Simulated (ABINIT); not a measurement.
# A GW chain in ABINIT: TaAgO3 (Pm-3m), part 2 of 3

Wanted: ground state, empty states, screening and self-energy for TaAgO3 (Pm-3m).

ABINIT 10.8.3.22 (patched build); PBEsol and many-body steps on it, plane waves. Known limits of the many-body steps: not at the basis limit; d shell near the gap, gap tends to lie low; no spin-orbit coupling; coarse k mesh.

So far. Step 2 (Ground state): The gap is indirect, with the least direct gap 0.58 eV higher.

### 3. Bands along the symmetry lines

Level of this step: DFT, PBEsol, plane waves, norm-conserving pseudopotentials (ABINIT).

Levels along a band path, at the cheap level, show where the edges lie and whether the meshes to come will hold them.

Contents of run.abi:

```
acell 3*1.0 Angstrom
rprim 
  3.999370000000 0.000000000000 0.000000000000
  0.000000000000 3.999370000000 0.000000000000
  0.000000000000 0.000000000000 3.999370000000
ntypat 3
znucl 73 47 8
natom 5
typat 1 2 3 3 3
xred 
  0.000000000000 0.000000000000 0.000000000000
  0.500000000000 0.500000000000 0.500000000000
  0.000000000000 0.000000000000 0.500000000000
  0.000000000000 0.500000000000 0.000000000000
  0.500000000000 0.000000000000 0.000000000000
pp_dirpath "pseudos"
pseudos "Ta.upf, Ag.upf, O.upf"
ecut 37
iscf -2
irdden 1
kptopt 0
nkpt 50
kpt 
  0.00000000 0.00000000 0.00000000
  0.00000000 0.06250000 0.00000000
  0.00000000 0.12500000 0.00000000
  0.00000000 0.18750000 0.00000000
  0.00000000 0.25000000 0.00000000
  0.00000000 0.31250000 0.00000000
  0.00000000 0.37500000 0.00000000
  0.00000000 0.43750000 0.00000000
  0.00000000 0.50000000 0.00000000
  0.06250000 0.50000000 0.00000000
  0.12500000 0.50000000 0.00000000
  0.18750000 0.50000000 0.00000000
  0.25000000 0.50000000 0.00000000
  0.31250000 0.50000000 0.00000000
  0.37500000 0.50000000 0.00000000
  0.43750000 0.50000000 0.00000000
  0.50000000 0.50000000 0.00000000
  0.43750000 0.43750000 0.00000000
  0.37500000 0.37500000 0.00000000
  0.31250000 0.31250000 0.00000000
  0.25000000 0.25000000 0.00000000
  0.18750000 0.18750000 0.00000000
  0.12500000 0.12500000 0.00000000
  0.06250000 0.06250000 0.00000000
  0.00000000 0.00000000 0.00000000
  0.06250000 0.06250000 0.06250000
  0.12500000 0.12500000 0.12500000
  0.18750000 0.18750000 0.18750000
  0.25000000 0.25000000 0.25000000
  0.31250000 0.31250000 0.31250000
  0.37500000 0.37500000 0.37500000
  0.43750000 0.43750000 0.43750000
  0.50000000 0.50000000 0.50000000
  0.43750000 0.50000000 0.43750000
  0.37500000 0.50000000 0.37500000
  0.31250000 0.50000000 0.31250000
  0.25000000 0.50000000 0.25000000
  0.18750000 0.50000000 0.18750000
  0.12500000 0.50000000 0.12500000
  0.06250000 0.50000000 0.06250000
  0.00000000 0.50000000 0.00000000
  0.50000000 0.50000000 0.50000000
  0.50000000 0.50000000 0.43750000
  0.50000000 0.50000000 0.37500000
  0.50000000 0.50000000 0.31250000
  0.50000000 0.50000000 0.25000000
  0.50000000 0.50000000 0.18750000
  0.50000000 0.50000000 0.12500000
  0.50000000 0.50000000 0.06250000
  0.50000000 0.50000000 0.00000000
istwfk *1
nband 32
nbdbuf 2
tolwfr 1e-08
nstep 40
prtwf 0
prtvol 0
indata_prefix "in"
outdata_prefix "out"
tmpdata_prefix "tmp"
```

On the command line:

```bash
$ abinit run.abi > log
```

Numbers of over 12 decimals in the logs are rounded to 6 here.

The log of the run:

```text
.Version 10.8.3.22 of ABINIT. v10.8.2 released Aug 2026.

 Symmetries : space group Pm -3 m (#221); Bravais cP (primitive cubic)
[... echo of the input left out ...]
== DATASET  1 ==================================================================
-   mpi_nproc: 1, omp_nthreads: -1 (-1 if OMP is not activated)

--- !DatasetInfo
iteration_state: {dtset: 1, }
dimensions: {natom: 5, nkpt: 50, mband: 32, nsppol: 1, nspinor: 1, nspden: 1, mpw: 4697, }
cutoff_energies: {ecut:  37.0, pawecutdg:  -1.0, }
electrons: {nelect:   5.00000000E+01, charge:   0.00000000E+00, occopt:   1.00000000E+00, tsmear:   1.00000000E-02, }

 Real(R)+Recip(G) space primitive vectors, cartesian coordinates (Bohr,Bohr^-1):
 R(1)=  7.5577140  0.0000000  0.0000000  G(1)=  0.1323151  0.0000000  0.0000000
 R(2)=  0.0000000  7.5577140  0.0000000  G(2)=  0.0000000  0.1323151  0.0000000
 R(3)=  0.0000000  0.0000000  7.5577140  G(3)=  0.0000000  0.0000000  0.1323151
 Unit cell volume ucvol=  4.3168937E+02 bohr^3
 Angles (23,13,12)=  9.00000000E+01  9.00000000E+01  9.00000000E+01 degrees

 getcut: wavevector=  0.0000  0.0000  0.0000  ngfft=  45  45  45
         ecut(hartree)=     37.000   => boxcut(ratio)=   2.12616

--- Pseudopotential description ------------------------------------------------
- Ta Generated using ONCVPSP code by D. R. Hamann
- 73.00000  13.00000  180301                  znucl, zion, pspdat
12 -116133 3 -1 1432                          pspcod,pspxc,lmax,lloc,mmax
     nproj     2     2     2     2
  pspatm : epsatm=   21.70780620
         --- l  ekb(1:nproj) -->
             0   11.480337    1.447149
             1    5.630373    0.817168
             2    1.844704    0.232364
[...]
pspatm: atomic psp has been read  and splines computed

- Ag Generated using ONCVPSP code by D. R. Hamann
- 47.00000  19.00000  180301                  znucl, zion, pspdat
12 -116133 2 -1 1538                          pspcod,pspxc,lmax,lloc,mmax
     nproj     2     2     2     0
  pspatm : epsatm=   27.64581140
         --- l  ekb(1:nproj) -->
[...]
pspatm: atomic psp has been read  and splines computed

- O Generated using ONCVPSP code by D. R. Hamann
-  8.00000   6.00000  180301                  znucl, zion, pspdat
12 -116133 2 -1 936                           pspcod,pspxc,lmax,lloc,mmax
     nproj     2     2     1     0
  pspatm : epsatm=    6.22910120
         --- l  ekb(1:nproj) -->
[...]
2   -1.335834
 pspatm: atomic psp has been read  and splines computed

--------------------------------------------------------------------------------

================================================================================
 prteigrs : about to open file out_EIG
 Non-SCF case, kpt    1 (  0.00000  0.00000  0.00000), residuals and eigenvalues=
  6.54E-09  3.33E-09  1.74E-09  5.32E-09  6.28E-09  3.05E-09  3.55E-09  5.34E-09
[...]
Non-SCF case, kpt   49 (  0.50000  0.50000  0.06250), residuals and eigenvalues=
[...]
5.2350E-01  5.2350E-01
 Non-SCF case, kpt   50 (  0.50000  0.50000  0.00000), residuals and eigenvalues=
[...]
1.4814E-01  1.6626E-01  1.7311E-01  1.7632E-01  2.0218E-01  2.0218E-01
  2.2261E-01  3.9502E-01  3.9502E-01  4.1111E-01  4.4684E-01  4.9360E-01
  5.2155E-01  5.2155E-01

--- !ResultsGS
iteration_state: {dtset: 1, }
comment   : Summary of ground state results
lattice_vectors:
- [  7.5577140,   0.0000000,   0.0000000, ]
- [  0.0000000,   7.5577140,   0.0000000, ]
- [  0.0000000,   0.0000000,   7.5577140, ]
lattice_lengths: [   7.55771,    7.55771,    7.55771, ]
lattice_angles: [ 90.000,  90.000,  90.000, ] # degrees, (23, 13, 12)
lattice_volume:   4.3168937E+02
convergence: {deltae:  0.000E+00, res2:  0.000E+00, residm:  9.993E-09, diffor:  0.000E+00, }
etotal    :  -2.69555367E+02
entropy   :   0.00000000E+00
fermie    :   2.22611329E-01
cartesian_stress_tensor: null
pressure_GPa: null
xred      :
- [  0.0000E+00,   0.0000E+00,   0.0000E+00, Ta]
- [  5.0000E-01,   5.0000E-01,   5.0000E-01, Ag]
- [  0.0000E+00,   0.0000E+00,   5.0000E-01,  O]
- [  0.0000E+00,   5.0000E-01,   0.0000E+00,  O]
- [  5.0000E-01,   0.0000E+00,   0.0000E+00,  O]
cartesian_forces: null
force_length_stats: {min: null, max: null, mean: null, }

 Integrated electronic density in atomic spheres:
 ------------------------------------------------
 Atom  Sphere_radius  Integrated_density
[...]
================================================================================

 ----iterations are completed or convergence reached----

 Mean square residual over all n,k,spin=   51.145E-10; max=  99.932E-10
 reduced coordinates (array xred) for    5 atoms
[...]
0.000000000000      0.500000000000      0.000000000000
       0.500000000000      0.000000000000      0.000000000000

 cartesian coordinates (angstrom) at end:
    1      0.000000     0.000000     0.000000
    2      1.999685     1.999685     1.999685
    3      0.000000     0.000000     1.999685
    4      0.000000     1.999685     0.000000
    5      1.999685     0.000000     0.000000
 length scales=  1.889726125908  1.889726125908  1.889726125908 bohr
              =  1.000000000000  1.000000000000  1.000000000000 angstroms
 prteigrs : about to open file out_EIG
 Eigenvalues (hartree) for nkpt=  50  k points:
 kpt#   1, nband= 32, wtk=  1.00000, kpt=  0.0000  0.0000  0.0000 (reduced coord)
[...]
kpt#   2, nband= 32, wtk=  1.00000, kpt=  0.0000  0.0625  0.0000 (reduced coord)
[...]
kpt#   3, nband= 32, wtk=  1.00000, kpt=  0.0000  0.1250  0.0000 (reduced coord)
[...]
kpt#  49, nband= 32, wtk=  1.00000, kpt=  0.5000  0.5000  0.0625 (reduced coord)
[...]
kpt#  50, nband= 32, wtk=  1.00000, kpt=  0.5000  0.5000  0.0000 (reduced coord)
[...]
0.13867    0.13867    0.14814    0.16626    0.17311    0.17632    0.20218    0.20218
   0.22261    0.39502    0.39502    0.41111    0.44684    0.49360    0.52155    0.52155

== END DATASET(S) ==============================================================
================================================================================

 -outvars: echo values of variables after computation  --------
            nband          32
             nkpt          50
          spgroup         221
 [... the other variables as echoed above ...]

 Calculation completed.
```

The job ended after 2.7 min (1 MPI rank of Arm Neoverse V1, shared host; peak memory 0.18 GiB).

Numbers from this step:

```
gap                        : 1.588 eV
k of the valence top       : 0.5, 0.5, 0
k of the conduction bottom : 0, 0, 0
least direct gap           : 2.171 eV
```

The gap is 1.588 eV, as in the run before at this level.

Electronic bands along the path, in eV, zero at the top of the highest filled band:

```csv
point,band 22,band 23,band 24,band 25,band 26,band 27,band 28,band 29
Γ,-1.37,-1.12,-1.12,-1.12,1.59,2.16,2.16,2.16
halfway,-1.43,-0.59,-0.58,-0.58,2.08,2.88,3.45,3.45
X,-1.36,-0.24,-0.17,-0.17,2.00,4.63,4.63,4.83
halfway,-0.97,-0.75,-0.45,-0.28,3.42,4.66,4.71,5.41
M,-1.26,-0.56,-0.56,0.00,4.69,4.69,5.13,6.10
halfway,-1.07,-0.70,-0.63,-0.54,3.38,3.44,3.49,4.54
Γ,-1.37,-1.12,-1.12,-1.12,1.59,2.16,2.16,2.16
halfway,-1.21,-0.88,-0.21,-0.21,3.41,4.33,4.33,4.75
R,-1.26,-0.33,-0.33,-0.33,3.32,6.04,6.04,6.04
halfway,-1.07,-0.41,-0.34,-0.25,4.15,4.46,5.20,5.32
X,-1.36,-0.24,-0.17,-0.17,2.00,4.63,4.63,4.83
jump to R,-1.26,-0.33,-0.33,-0.33,3.32,6.04,6.04,6.04
halfway,-1.25,-0.36,-0.36,-0.15,4.13,5.20,5.20,6.07
M,-1.26,-0.56,-0.56,0.00,4.69,4.69,5.13,6.10
```

### 4. Empty states on the mesh, 2×2×2 mesh, 140 bands

The sums over transitions need many empty states on a uniform mesh; this step solves for them.

Contents of run.abi:

```
acell 3*1.0 Angstrom
rprim 
  3.999370000000 0.000000000000 0.000000000000
  0.000000000000 3.999370000000 0.000000000000
  0.000000000000 0.000000000000 3.999370000000
ntypat 3
znucl 73 47 8
natom 5
typat 1 2 3 3 3
xred 
  0.000000000000 0.000000000000 0.000000000000
  0.500000000000 0.500000000000 0.500000000000
  0.000000000000 0.000000000000 0.500000000000
  0.000000000000 0.500000000000 0.000000000000
  0.500000000000 0.000000000000 0.000000000000
pp_dirpath "pseudos"
pseudos "Ta.upf, Ag.upf, O.upf"
ecut 37
ngkpt 2 2 2
nshiftk 1
shiftk 0 0 0
kptopt 1
chksymbreak 0
iscf -2
irdden 1
istwfk *1
nband 140
nbdbuf 12
tolwfr 1e-09
nstep 60
prtvol 0
indata_prefix "in"
outdata_prefix "out"
tmpdata_prefix "tmp"
```

On the command line:

```bash
$ abinit run.abi > log
```

The log of the run:

```text
.Version 10.8.3.22 of ABINIT. v10.8.2 released Aug 2026.

 Symmetries : space group Pm -3 m (#221); Bravais cP (primitive cubic)
[... echo of the input left out ...]
== DATASET  1 ==================================================================
-   mpi_nproc: 1, omp_nthreads: -1 (-1 if OMP is not activated)

--- !DatasetInfo
iteration_state: {dtset: 1, }
dimensions: {natom: 5, nkpt: 4, mband: 140, nsppol: 1, nspinor: 1, nspden: 1, mpw: 4697, }
cutoff_energies: {ecut:  37.0, pawecutdg:  -1.0, }
electrons: {nelect:   5.00000000E+01, charge:   0.00000000E+00, occopt:   1.00000000E+00, tsmear:   1.00000000E-02, }

 Real(R)+Recip(G) space primitive vectors, cartesian coordinates (Bohr,Bohr^-1):
 R(1)=  7.5577140  0.0000000  0.0000000  G(1)=  0.1323151  0.0000000  0.0000000
 R(2)=  0.0000000  7.5577140  0.0000000  G(2)=  0.0000000  0.1323151  0.0000000
 R(3)=  0.0000000  0.0000000  7.5577140  G(3)=  0.0000000  0.0000000  0.1323151
 Unit cell volume ucvol=  4.3168937E+02 bohr^3
 Angles (23,13,12)=  9.00000000E+01  9.00000000E+01  9.00000000E+01 degrees

 getcut: wavevector=  0.0000  0.0000  0.0000  ngfft=  45  45  45
         ecut(hartree)=     37.000   => boxcut(ratio)=   2.12616

--- Pseudopotential description ------------------------------------------------
- Ta Generated using ONCVPSP code by D. R. Hamann
- 73.00000  13.00000  180301                  znucl, zion, pspdat
12 -116133 3 -1 1432                          pspcod,pspxc,lmax,lloc,mmax
     nproj     2     2     2     2
  pspatm : epsatm=   21.70780620
         --- l  ekb(1:nproj) -->
             0   11.480337    1.447149
             1    5.630373    0.817168
             2    1.844704    0.232364
[...]
pspatm: atomic psp has been read  and splines computed

- Ag Generated using ONCVPSP code by D. R. Hamann
- 47.00000  19.00000  180301                  znucl, zion, pspdat
12 -116133 2 -1 1538                          pspcod,pspxc,lmax,lloc,mmax
     nproj     2     2     2     0
  pspatm : epsatm=   27.64581140
         --- l  ekb(1:nproj) -->
[...]
pspatm: atomic psp has been read  and splines computed

- O Generated using ONCVPSP code by D. R. Hamann
-  8.00000   6.00000  180301                  znucl, zion, pspdat
12 -116133 2 -1 936                           pspcod,pspxc,lmax,lloc,mmax
     nproj     2     2     1     0
  pspatm : epsatm=    6.22910120
         --- l  ekb(1:nproj) -->
[...]
2   -1.335834
 pspatm: atomic psp has been read  and splines computed

--------------------------------------------------------------------------------

================================================================================
 prteigrs : about to open file out_EIG
 Non-SCF case, kpt    1 (  0.00000  0.00000  0.00000), residuals and eigenvalues=
  8.67E-10  7.49E-10  1.32E-10  1.49E-10  2.37E-10  7.58E-11  4.92E-10  6.74E-10
  1.58E-10  1.80E-10  5.47E-10  4.56E-11  5.15E-11  5.11E-10  5.52E-11  6.30E-11
  5.39E-11  7.11E-11  8.98E-11  5.18E-11  8.09E-11  5.18E-10  8.29E-11  6.48E-10
[...]
3.69E-08  4.69E-07  1.17E-05  6.91E-04
 -3.0455E+00 -2.2732E+00 -1.7063E+00 -1.7063E+00 -1.7063E+00 -1.0413E+00
 -1.0413E+00 -1.0413E+00 -4.3258E-01 -4.0214E-01 -4.0214E-01  1.0850E-01
  1.0850E-01  1.0850E-01  1.6158E-01  1.6158E-01  1.6477E-01  1.6477E-01
[...]
2.9699E+00  2.9699E+00  2.9699E+00  2.9892E+00  2.9892E+00  2.9892E+00
  3.0124E+00  3.0124E+00  3.0124E+00  3.0307E+00  3.0358E+00  3.0358E+00
  3.0870E+00  3.0903E+00
 prteigrs : prtvol=0 or 1, do not print more k-points.

--- !ResultsGS
iteration_state: {dtset: 1, }
comment   : Summary of ground state results
lattice_vectors:
- [  7.5577140,   0.0000000,   0.0000000, ]
- [  0.0000000,   7.5577140,   0.0000000, ]
- [  0.0000000,   0.0000000,   7.5577140, ]
lattice_lengths: [   7.55771,    7.55771,    7.55771, ]
lattice_angles: [ 90.000,  90.000,  90.000, ] # degrees, (23, 13, 12)
lattice_volume:   4.3168937E+02
convergence: {deltae:  0.000E+00, res2:  0.000E+00, residm:  9.940E-10, diffor:  0.000E+00, }
etotal    :  -2.69555367E+02
entropy   :   0.00000000E+00
fermie    :   2.22611329E-01
cartesian_stress_tensor: null
pressure_GPa: null
xred      :
- [  0.0000E+00,   0.0000E+00,   0.0000E+00, Ta]
- [  5.0000E-01,   5.0000E-01,   5.0000E-01, Ag]
- [  0.0000E+00,   0.0000E+00,   5.0000E-01,  O]
- [  0.0000E+00,   5.0000E-01,   0.0000E+00,  O]
- [  5.0000E-01,   0.0000E+00,   0.0000E+00,  O]
cartesian_forces: null
force_length_stats: {min: null, max: null, mean: null, }

 Integrated electronic density in atomic spheres:
 ------------------------------------------------
 Atom  Sphere_radius  Integrated_density
[...]
================================================================================

 ----iterations are completed or convergence reached----

 Mean square residual over all n,k,spin=   37.334E-11; max=  99.396E-11
 reduced coordinates (array xred) for    5 atoms
[...]
0.000000000000      0.500000000000      0.000000000000
       0.500000000000      0.000000000000      0.000000000000

 cartesian coordinates (angstrom) at end:
    1      0.000000     0.000000     0.000000
    2      1.999685     1.999685     1.999685
    3      0.000000     0.000000     1.999685
    4      0.000000     1.999685     0.000000
    5      1.999685     0.000000     0.000000
 length scales=  1.889726125908  1.889726125908  1.889726125908 bohr
              =  1.000000000000  1.000000000000  1.000000000000 angstroms
 prteigrs : about to open file out_EIG
 Eigenvalues (hartree) for nkpt=   4  k points:
 kpt#   1, nband=140, wtk=  0.12500, kpt=  0.0000  0.0000  0.0000 (reduced coord)
[...]
2.81822    2.84869    2.84869    2.96165    2.96165    2.96165    2.96986    2.96986
   2.96986    2.98922    2.98922    2.98922    3.01242    3.01242    3.01242    3.03073
   3.03581    3.03581    3.08696    3.09028
 prteigrs : prtvol=0 or 1, do not print more k-points.

== END DATASET(S) ==============================================================
================================================================================

 -outvars: echo values of variables after computation  --------
            nband         140
             nkpt           4
          spgroup         221
 [... the other variables as echoed above ...]

 Calculation completed.
```

Run time: 96 s. Hardware: 1 MPI rank; peak memory 0.11 GiB.

This step gave:

| Property | Result |
| --- | --- |
| gap | 1.588 eV |
| k of the valence top | 0.5, 0.5, 0 |
| k of the conduction bottom | 0, 0, 0 |
| least direct gap | 2.171 eV |
| k points computed | 4 |
| lowest point of the top converged band, above the valence top | 71.1657 eV |

On this mesh the gap is 1.588 eV.

### 5. Screening, 2×2×2 mesh, 128 bands, screening to 176.9 eV

The RPA dielectric matrix is built and inverted for each q.

This step: RPA screening on PBEsol, plane waves, norm-conserving pseudopotentials.

Edit run.abi of step 4 so:

```diff
@@ -23,10 +23,11 @@
 chksymbreak 0
-iscf -2
-irdden 1
 istwfk *1
-nband 140
-nbdbuf 12
-tolwfr 1e-09
-nstep 60
-prtvol 0
+occopt 1
+irdwfk 1
+optdriver 3
+nband 128
+ecuteps 6.5
+inclvkb 2
+awtr 1
+symchi 1
 indata_prefix "in"
```

On the command line:

```bash
$ abinit run.abi > log
```

The log of the run:

```text
.Version 10.8.3.22 of ABINIT. v10.8.2 released Aug 2026.

 Symmetries : space group Pm -3 m (#221); Bravais cP (primitive cubic)
[... echo of the input left out ...]
== DATASET  1 ==================================================================
-   mpi_nproc: 1, omp_nthreads: -1 (-1 if OMP is not activated)

--- !DatasetInfo
iteration_state: {dtset: 1, }
dimensions: {natom: 5, nkpt: 4, mband: 128, nsppol: 1, nspinor: 1, nspden: 1, mpw: 4697, }
cutoff_energies: {ecut:  37.0, pawecutdg:  -1.0, }
electrons: {nelect:   5.00000000E+01, charge:   0.00000000E+00, occopt:   1.00000000E+00, tsmear:   1.00000000E-02, }

 SCREENING: Calculation of the susceptibility and dielectric matrices

 Based on a program developped by R.W. Godby, V. Olevano, G. Onida, and L. Reining.
 Incorporated in ABINIT by V. Olevano, G.-M. Rignanese, and M. Torrent.
.Using double precision arithmetic ; gwpc =  8

[... cell and pseudopotentials left out ...]
--------------------------------------------------------------------------------

 ==== K-mesh for the wavefunctions ====
 Number of points in the irreducible wedge :     4
[... list of points left out ...]
 Together with 48 symmetry operations and time-reversal symmetry
 yields     8 points in the full Brillouin Zone.

 ==== Q-mesh for the screening function ====
 Number of points in the irreducible wedge :     4
[... list of points left out ...]
 Together with 48 symmetry operations and time-reversal symmetry
 yields     8 points in the full Brillouin Zone.

 setmesh: FFT mesh size selected  =    30x   30x   30
          total number of points  =        27000

 vcoul_init : cutoff-mode = AUXILIARY_FUNCTION
 q-points for optical limit:   1
     1)      0.000010    0.000020    0.000030

- screening: taking advantage of time-reversal symmetry
- Maximum band index for partially occupied states nbvw = 25
- Remaining bands to be divided among processors   nbcw = 103
- Number of bands treated by each node ~103

 Number of electrons calculated from density =   50.0000; Expected =   50.0000
 average of density, n =  0.115824
 r_s =    1.2726
 omega_plasma =   32.8288 [eV]

 calculating chi0 at frequencies [eV] :
  1    0.000000E+00    0.000000E+00
  2    0.000000E+00    3.282879E+01

--------------------------------------------------------------------------------
  q-point number  1        q = ( 0.000000, 0.000000, 0.000000) [r.l.u.]
--------------------------------------------------------------------------------
[... chi0 elements left out ...]
 For q-point:  0.000010 0.000020 0.000030
  dielectric constant =  11.6610
  dielectric constant without local fields =  12.2640

  Average fulfillment of the sum rule on Im[epsilon] for q-point    1 :     61.32  [%]
[... wings left out ...]
  q-point number  2        q = ( 0.500000, 0.000000, 0.000000) [r.l.u.]
--------------------------------------------------------------------------------
[... chi0 elements left out ...]
  Average fulfillment of the sum rule on Im[epsilon] for q-point    2 :     69.47  [%]

 [... 2 further q-points ...]
```

Elapsed: 66 s, on 1 MPI rank; peak memory 0.36 GiB.

Numbers from this step:

* ε∞ with local fields, on this mesh, along the program's q direction: 11.66
* the same without local fields: 12.26
* plasma frequency: 32.83 eV
* plane waves in the screening matrix: 341

Local fields lower ε∞ by 5 %. On a Γ-centred mesh this coarse the value itself is usually too large, while a short band sum pulls it down.

(Part 2 of 3 ends here.)

[Paths, hosts, dates, memory and timing lines, banners, echoed tables and standing remarks are left out of the program output.]

[Logs are printed without paths, hosts, clocks, repeated set-up lines and the standing remarks that a program may print on its own settings, such as how far it seeks lower states.]

[Runs of the session that timed out or met a known fault of the program may be left out.]

[Hosts, paths, dates, database ids (printed as entryN), source tags and the programs' standing remarks are cut or masked in the printed files.]

[G0W0 gaps are taken among the corrected bands and points alone; a level outside them can change the order at an edge.]

[Where the unnamed code stands beside ABINIT at settings called matched, ABINIT's density can come from a denser mesh and the files from another edition; pairs whose starting gaps differed by over 0.03 eV were left out, so agreement reads better than it is.]
